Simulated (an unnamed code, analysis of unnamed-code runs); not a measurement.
# Bi_S in monolayer ZrS3: energy, spin and levels, part 2 of 3

Question: what does Bi_S cost in monolayer ZrS3, which spin state does it take, and where do its states lie against the vacuum level? Model: a cell of 72 host atoms with 1 S taken out and 1 Bi put in, with vacuum above and below.

unnamed code; plane-wave PAW DFT, PBE, LDA and PBEsol; supercells relaxed in a periodic cell with vacuum, the primitive cell and the final single points with the Coulomb interaction cut along the normal.

So far. Step 4 (Band edges against the vacuum level): The band edges were searched for over the zone, on the density of this mesh. The valence top lies 6.02 eV and the conduction bottom 4.84 eV below the vacuum level: a gap of 1.18 eV.

**5. Relaxing the neutral defect**

Level of this step: plane-wave PAW DFT, PBE, fully periodic cell with vacuum; relaxation of a defect in a monolayer at fixed charge, a uniform background where charged (unnamed code).

Atoms start from random displacements, so no symmetry is imposed. The relaxation runs in a plain periodic cell, 20 Å high against 39 Å with the cut-off, with 14 Å between the perfect sheet and its image; that is cheaper, but a defect with a dipole feels the field of its images there. The electron count is odd, and the moment is held at 1 μB.

File q0_M1.relax/input.yaml:

```yaml
crystal:
  lattice:
    - [15.57931895, 0.0, 0.0]
    - [0.0, 10.9537917, 0.0]
    - [0.0, 0.0, 20.0]
  atoms:
    - { symbol: Zr, position: [-2.242e-05, 0.0, 0.43082808] }
    - { symbol: Zr, position: [0.16664279, 0.16666667, 0.56917192] }
    - { symbol: S, position: [0.09979858, 0.0, 0.64776851] }
    - { symbol: S, position: [0.06682178, 0.16666667, 0.35223149] }
    - { symbol: S, position: [0.33331493, 0.16666667, 0.52437052] }
    - { symbol: S, position: [0.16663877, 0.0, 0.47562948] }
    - { symbol: S, position: [0.26640614, 0.16666667, 0.35227747] }
    - { symbol: S, position: [0.23354756, 0.0, 0.64772253] }
    - { symbol: Zr, position: [-2.242e-05, 0.33333333, 0.43082808] }
    - { symbol: Zr, position: [0.16664279, 0.5, 0.56917192] }
    - { symbol: S, position: [0.09979858, 0.33333333, 0.64776851] }
    - { symbol: S, position: [0.06682178, 0.5, 0.35223149] }
    - { symbol: S, position: [0.33331493, 0.5, 0.52437052] }
    - { symbol: S, position: [0.16663877, 0.33333333, 0.47562948] }
    - { symbol: S, position: [0.26640614, 0.5, 0.35227747] }
    - { symbol: S, position: [0.23354756, 0.33333333, 0.64772253] }
    - { symbol: Zr, position: [-2.242e-05, 0.66666667, 0.43082808] }
    - { symbol: Zr, position: [0.16664279, 0.83333333, 0.56917192] }
    - { symbol: S, position: [0.09979858, 0.66666667, 0.64776851] }
    - { symbol: S, position: [0.06682178, 0.83333333, 0.35223149] }
    - { symbol: S, position: [0.33331493, 0.83333333, 0.52437052] }
    - { symbol: S, position: [0.16663877, 0.66666667, 0.47562948] }
    - { symbol: S, position: [0.26640614, 0.83333333, 0.35227747] }
    - { symbol: S, position: [0.23354756, 0.66666667, 0.64772253] }
    - { symbol: Zr, position: [0.33331091, 0.0, 0.43082808] }
    - { symbol: Zr, position: [0.49997612, 0.16666667, 0.56917192] }
    - { symbol: S, position: [0.43313192, 0.0, 0.64776851] }
    - { symbol: S, position: [0.40015512, 0.16666667, 0.35223149] }
    - { symbol: S, position: [0.66664827, 0.16666667, 0.52437052] }
    - { symbol: S, position: [0.4999721, 0.0, 0.47562948] }
    - { symbol: S, position: [0.59973947, 0.16666667, 0.35227747] }
    - { symbol: S, position: [0.5668809, 0.0, 0.64772253] }
    - { symbol: Zr, position: [0.33331091, 0.33333333, 0.43082808] }
    - { symbol: Zr, position: [0.49997612, 0.5, 0.56917192] }
    - { symbol: S, position: [0.43313192, 0.33333333, 0.64776851] }
    - { symbol: S, position: [0.40015512, 0.5, 0.35223149] }
    - { symbol: S, position: [0.66664827, 0.5, 0.52437052] }
    - { symbol: S, position: [0.4999721, 0.33333333, 0.47562948] }
    - { symbol: Bi, position: [0.59973947, 0.5, 0.35227747] }
    - { symbol: S, position: [0.5668809, 0.33333333, 0.64772253] }
    - { symbol: Zr, position: [0.33331091, 0.66666667, 0.43082808] }
    - { symbol: Zr, position: [0.49997612, 0.83333333, 0.56917192] }
    - { symbol: S, position: [0.43313192, 0.66666667, 0.64776851] }
    - { symbol: S, position: [0.40015512, 0.83333333, 0.35223149] }
    - { symbol: S, position: [0.66664827, 0.83333333, 0.52437052] }
    - { symbol: S, position: [0.4999721, 0.66666667, 0.47562948] }
    - { symbol: S, position: [0.59973947, 0.83333333, 0.35227747] }
    - { symbol: S, position: [0.5668809, 0.66666667, 0.64772253] }
    - { symbol: Zr, position: [0.66664424, 0.0, 0.43082808] }
    - { symbol: Zr, position: [0.83330946, 0.16666667, 0.56917192] }
    - { symbol: S, position: [0.76646525, 0.0, 0.64776851] }
    - { symbol: S, position: [0.73348845, 0.16666667, 0.35223149] }
    - { symbol: S, position: [0.9999816, 0.16666667, 0.52437052] }
    - { symbol: S, position: [0.83330543, 0.0, 0.47562948] }
    - { symbol: S, position: [0.9330728, 0.16666667, 0.35227747] }
    - { symbol: S, position: [0.90021423, 0.0, 0.64772253] }
    - { symbol: Zr, position: [0.66664424, 0.33333333, 0.43082808] }
    - { symbol: Zr, position: [0.83330946, 0.5, 0.56917192] }
    - { symbol: S, position: [0.76646525, 0.33333333, 0.64776851] }
    - { symbol: S, position: [0.73348845, 0.5, 0.35223149] }
    - { symbol: S, position: [0.9999816, 0.5, 0.52437052] }
    - { symbol: S, position: [0.83330543, 0.33333333, 0.47562948] }
    - { symbol: S, position: [0.9330728, 0.5, 0.35227747] }
    - { symbol: S, position: [0.90021423, 0.33333333, 0.64772253] }
    - { symbol: Zr, position: [0.66664424, 0.66666667, 0.43082808] }
    - { symbol: Zr, position: [0.83330946, 0.83333333, 0.56917192] }
    - { symbol: S, position: [0.76646525, 0.66666667, 0.64776851] }
    - { symbol: S, position: [0.73348845, 0.83333333, 0.35223149] }
    - { symbol: S, position: [0.9999816, 0.83333333, 0.52437052] }
    - { symbol: S, position: [0.83330543, 0.66666667, 0.47562948] }
    - { symbol: S, position: [0.9330728, 0.83333333, 0.35227747] }
    - { symbol: S, position: [0.90021423, 0.66666667, 0.64772253] }
basis:
  ecutwfc: 420
  xc_grid: 2
hamiltonian:
  xc: pbe
kpoints:
  mp_grid: { grid: [1, 1, 1] }
magnetization:
  spin_polarized: true
  initial_magnetization: 1
  spin_locking: { lock_magnetization: hard }
scf:
  occupations: { method: fixed }
  max_iter: 100
output:
  forces: true
relax:
  f_tol: 0.02
  max_steps: 80
  random_displacement: { amplitude: 0.08, seed: 3060 }
```

The run is started by

```bash
dft run input.yaml --threads 4 --pin off --max-ram 10362MiB --backend cpu --events-out ev --progress --plain --runs-dir out
```

Numbers of over 12 decimals in the logs are rounded to 6 here.

Output:

```text
[...]
Crystal: 72 atoms, lattice volume = 3413.052 Å³
Basis set: ecut = 420 eV, 66687 PW (Γ), exchange–correlation on 216×150×270 points (8 copies of the dense FFT grid, shifted against one another)
Bands: 347, of which v1, the nominal top of the filled ones, is band 275 counted from 1 (274 counted from 0)
Symmetry: 1 space group operations
k-points: 1
[...]
Starting moments: Σ|m| = 1 μB on 72 of 72 sites
[...]
SCF iter   1: F=—  HF=-135609.059402 eV  |F-HF|=—  |Δ(HF+E_count)|=         —  Δρ=1.52e-2 (↑1.51e-2 ↓1.52e-2)  dr2=4.78e1  dr2_m=4.96e-2  M=1.000 μB ∫|m|=1.027 μB  β_m=0.30  ethr=3.10e-3  ⟨swp⟩=6.0  Hψ=2618  notcnv=0  defer=132
[...]
spin=Collinear: Resta preconditioning applied to the charge; magnetization (m = ρ↑ − ρ↓) channel mixes plain (no charge-response kernel on spin).
SCF iter   2: F=—  HF=-135599.612513 eV  |F-HF|=—  |Δ(HF+E_count)|=    9.45e0  Δρ=9.45e-3 (↑9.45e-3 ↓9.45e-3)  dr2=1.52e1  dr2_m=2.76e-2  M=1.000 μB ∫|m|=1.033 μB  β_m=0.48  ethr=3.10e-3  ⟨swp⟩=2.5  Hψ=1029  notcnv=0  defer=134
[...]
SCF iter  14: F=-135596.207826 eV  HF=-135596.207826 eV  |F-HF|=6.20e-7  |Δ(HF+E_count)|=   4.38e-7  Δρ=1.49e-6 (↑1.49e-6 ↓1.36e-6)  dr2=8.32e-7  dr2_m=1.88e-8  M=1.000 μB ∫|m|=1.125 μB  ethr=3.96e-10  ⟨swp⟩=3.5  Hψ=1642  notcnv=0
SCF 1 converged in 14 iterations: F = -135596.207826 eV  dr2 = 8.32e-7
[...]
relax step   1: F+E_penalty+E_count = -135596.20782586 eV  Δ(F+E_penalty+E_count) = +0.000e0 eV  max|allowed force component| = 1.005e1 eV/Å  Δτ_max = 0.0000 Å  (14 SCF iters, dr2 threshold 1.00e-5 eV, accepted)
[...]
relax step   2: F+E_penalty+E_count = -135599.40828333 eV  Δ(F+E_penalty+E_count) = -3.200e0 eV  max|allowed force component| = 2.334e0 eV/Å  Δτ_max = 0.1965 Å  (10 SCF iters, dr2 threshold 1.00e-4 eV, accepted)
relax step   3: F+E_penalty+E_count = -135600.70379179 eV  Δ(F+E_penalty+E_count) = -1.296e0 eV  max|allowed force component| = 1.122e0 eV/Å  Δτ_max = 0.1947 Å  (8 SCF iters, dr2 threshold 1.00e-4 eV, accepted)
relax step   4: F+E_penalty+E_count = -135601.10084348 eV  Δ(F+E_penalty+E_count) = -3.971e-1 eV  max|allowed force component| = 5.471e-1 eV/Å  Δτ_max = 0.1948 Å  (7 SCF iters, dr2 threshold 7.86e-5 eV, accepted)
relax step   5: F+E_penalty+E_count = -135601.21026492 eV  Δ(F+E_penalty+E_count) = -1.094e-1 eV  max|allowed force component| = 4.576e-1 eV/Å  Δτ_max = 0.2000 Å  (7 SCF iters, dr2 threshold 6.92e-5 eV, accepted)
relax step   6: F+E_penalty+E_count = -135601.25371367 eV  Δ(F+E_penalty+E_count) = -4.345e-2 eV  max|allowed force component| = 1.463e-1 eV/Å  Δτ_max = 0.0665 Å  (6 SCF iters, dr2 threshold 4.98e-5 eV, accepted)
relax step   7: F+E_penalty+E_count = -135601.25764819 eV  Δ(F+E_penalty+E_count) = -3.935e-3 eV  max|allowed force component| = 1.437e-1 eV/Å  Δτ_max = 0.0770 Å  (7 SCF iters, dr2 threshold 2.19e-6 eV, accepted)
relax step   8: F+E_penalty+E_count = -135601.26370029 eV  Δ(F+E_penalty+E_count) = -6.052e-3 eV  max|allowed force component| = 6.473e-2 eV/Å  Δτ_max = 0.0413 Å  (7 SCF iters, dr2 threshold 2.11e-6 eV, accepted)
relax step   9: F+E_penalty+E_count = -135601.26514979 eV  Δ(F+E_penalty+E_count) = -1.450e-3 eV  max|allowed force component| = 1.419e-2 eV/Å  Δτ_max = 0.0205 Å  (7 SCF iters, dr2 threshold 8.50e-7 eV, accepted)
[...]
relax step  10: F+E_penalty+E_count = -135601.26514982 eV  Δ(F+E_penalty+E_count) = -2.811e-8 eV  max|allowed force component| = 1.420e-2 eV/Å  Δτ_max = 0.0000 Å  (3 SCF iters, accepted)
SCF converged after 3 iterations
Magnetization: 1.0000 μB (275.0000 up, 274.0000 down)
Absolute magnetization: 1.1503 μB (∫|ρ↑−ρ↓|, with the PAW one-centre terms)
[...]
Per-site moments (μB) at R_I (Å): [(-1.8645856575242263e-5, 1.076059), (-9.373638307606818e-5, 1.074465), (-1.2388836118424092e-5, 0.861860), [... 69 left out ...]
Free energy (F): -135601.265150 eV
[...]
Internal energy: -135601.265150 eV  (E = F + TS)
E sigma→0 (E₀):  -135601.265150 eV
Fermi energy:    0.636190 (↑ 0.636190, ↓ 0.535729) eV
[...]
--- Forces (eV/Å), atoms counted from 1 ---
  atom   1  Zr    -0.00311852    -0.00421789    -0.00042670
  atom   2  Zr    -0.00165702     0.00028932     0.00110718
  [... 28 atoms left out ...]
  atom  31  S     -0.00090941    -0.00191483    -0.01032332
  [... 4 atoms left out ...]
  atom  36  S     -0.00377431     0.00027189     0.00643569
  atom  37  S      0.00824685    -0.00433552     0.00656983
  atom  38  S     -0.00745184    -0.00435778     0.00724499
  atom  39  Bi     0.00026353    -0.00105507    -0.00512060
  [... 6 atoms left out ...]
  atom  46  S     -0.00485590     0.00703345    -0.00248525
  atom  47  S     -0.00524136     0.00746660    -0.00493828
  [... 9 atoms left out ...]
  atom  57  Zr    -0.00396734     0.00467796     0.00510522
  [... 2 atoms left out ...]
  atom  60  S      0.00476167    -0.00066888    -0.01210569
  [... 4 atoms left out ...]
  atom  65  Zr    -0.00576758    -0.00124422     0.00227341
  [... 7 atoms left out ...]
  max |Σ_I F_I| component: 2.63e-5 eV/Å
--- Relaxed structure (10 steps of the walk, 10 accepted, 0 SCFs on fresh bases) ---
  F+E_penalty+E_count = -135601.26514982 eV   max|allowed force component| = 1.420e-2 eV/Å
  atoms:
    - { symbol: Zr, position: [0.000230, 4.423737913203653e-5, 0.431792] }
    - { symbol: Zr, position: [0.166956, 0.166730, 0.570025] }
    [... 28 atoms left out ...]
    - { symbol: S, position: [0.601234, 0.170615, 0.350574] }
    [... 4 atoms left out ...]
    - { symbol: S, position: [0.403623, 0.499974, 0.355090] }
    - { symbol: S, position: [0.665445, 0.500105, 0.525375] }
    - { symbol: S, position: [0.500916, 0.335013, 0.476324] }
    - { symbol: Bi, position: [0.585404, 0.500086, 0.312385] }
    [... 6 atoms left out ...]
    - { symbol: S, position: [0.500935, 0.665043, 0.476401] }
    - { symbol: S, position: [0.601368, 0.829128, 0.350464] }
    [... 9 atoms left out ...]
    - { symbol: Zr, position: [0.666672, 0.332920, 0.433037] }
    [... 2 atoms left out ...]
    - { symbol: S, position: [0.739672, 0.500188, 0.359702] }
    [... 4 atoms left out ...]
    - { symbol: Zr, position: [0.666760, 0.667271, 0.433102] }
    [... 7 atoms left out ...]
```

Run time: 8.7 min. Hardware: 4 threads of Arm Neoverse V1, shared host; peak memory 5.5 GiB.

In the next tables energies count from the displaced start, and moves from the positions in the input.

Step by step:

```csv
step,energy less that of the first step (eV),largest force component (eV/Å)
1,0.0000,10.0537
2,-3.2005,2.3335
3,-4.4960,1.1218
4,-4.8930,0.5471
5,-5.0024,0.4576
6,-5.0459,0.1463
7,-5.0498,0.1437
8,-5.0559,0.0647
9,-5.0573,0.0142
10,-5.0573,0.0142
```

The atoms that moved most (Å, from the sites as typed, ahead of the random displacement, the mean shift of all atoms taken out):

| atom | dx | dy | dz | length |
| --- | --- | --- | --- | --- |
| Bi39 | -0.229 | 0.001 | -0.806 | 0.838 |
| S60 | 0.091 | 0.002 | 0.141 | 0.168 |
| S36 | 0.048 | -0.001 | 0.049 | 0.069 |
| S47 | 0.020 | -0.046 | -0.045 | 0.067 |
| S12 | 0.047 | -0.001 | 0.048 | 0.067 |
| S31 | 0.018 | 0.043 | -0.043 | 0.063 |
| S68 | 0.017 | 0.011 | 0.048 | 0.052 |
| S52 | 0.016 | -0.007 | 0.048 | 0.051 |

The atoms nearest to the centre after the run:

| atom | distance (Å) |
| --- | --- |
| Bi39 | 0.829 |
| S60 | 2.185 |
| Zr57 | 2.654 |
| Zr65 | 2.657 |
| S36 | 3.056 |
| S38 | 3.434 |
| S46 | 3.435 |
| S47 | 3.605 |
| S31 | 3.608 |
| S37 | 3.610 |

With the common shift of the atoms taken out, the largest displacement is 0.84 Å, and the sheet with its defect is 0.83 Å thicker than the perfect one.

(Continued in part 3 of 3.)

[Logs are printed without paths, hosts, clocks, repeated set-up lines and the standing remarks that a program may print on its own settings, such as how far it seeks lower states.]

[Hosts, paths, dates, database ids (printed as entryN), source tags and the programs' standing remarks are cut or masked in the printed files.]

[Maps of the electrostatic potential energy from the unnamed code leave out the sawtooth potential of an applied field or a dipole correction, so their vacuum need not be flat.]
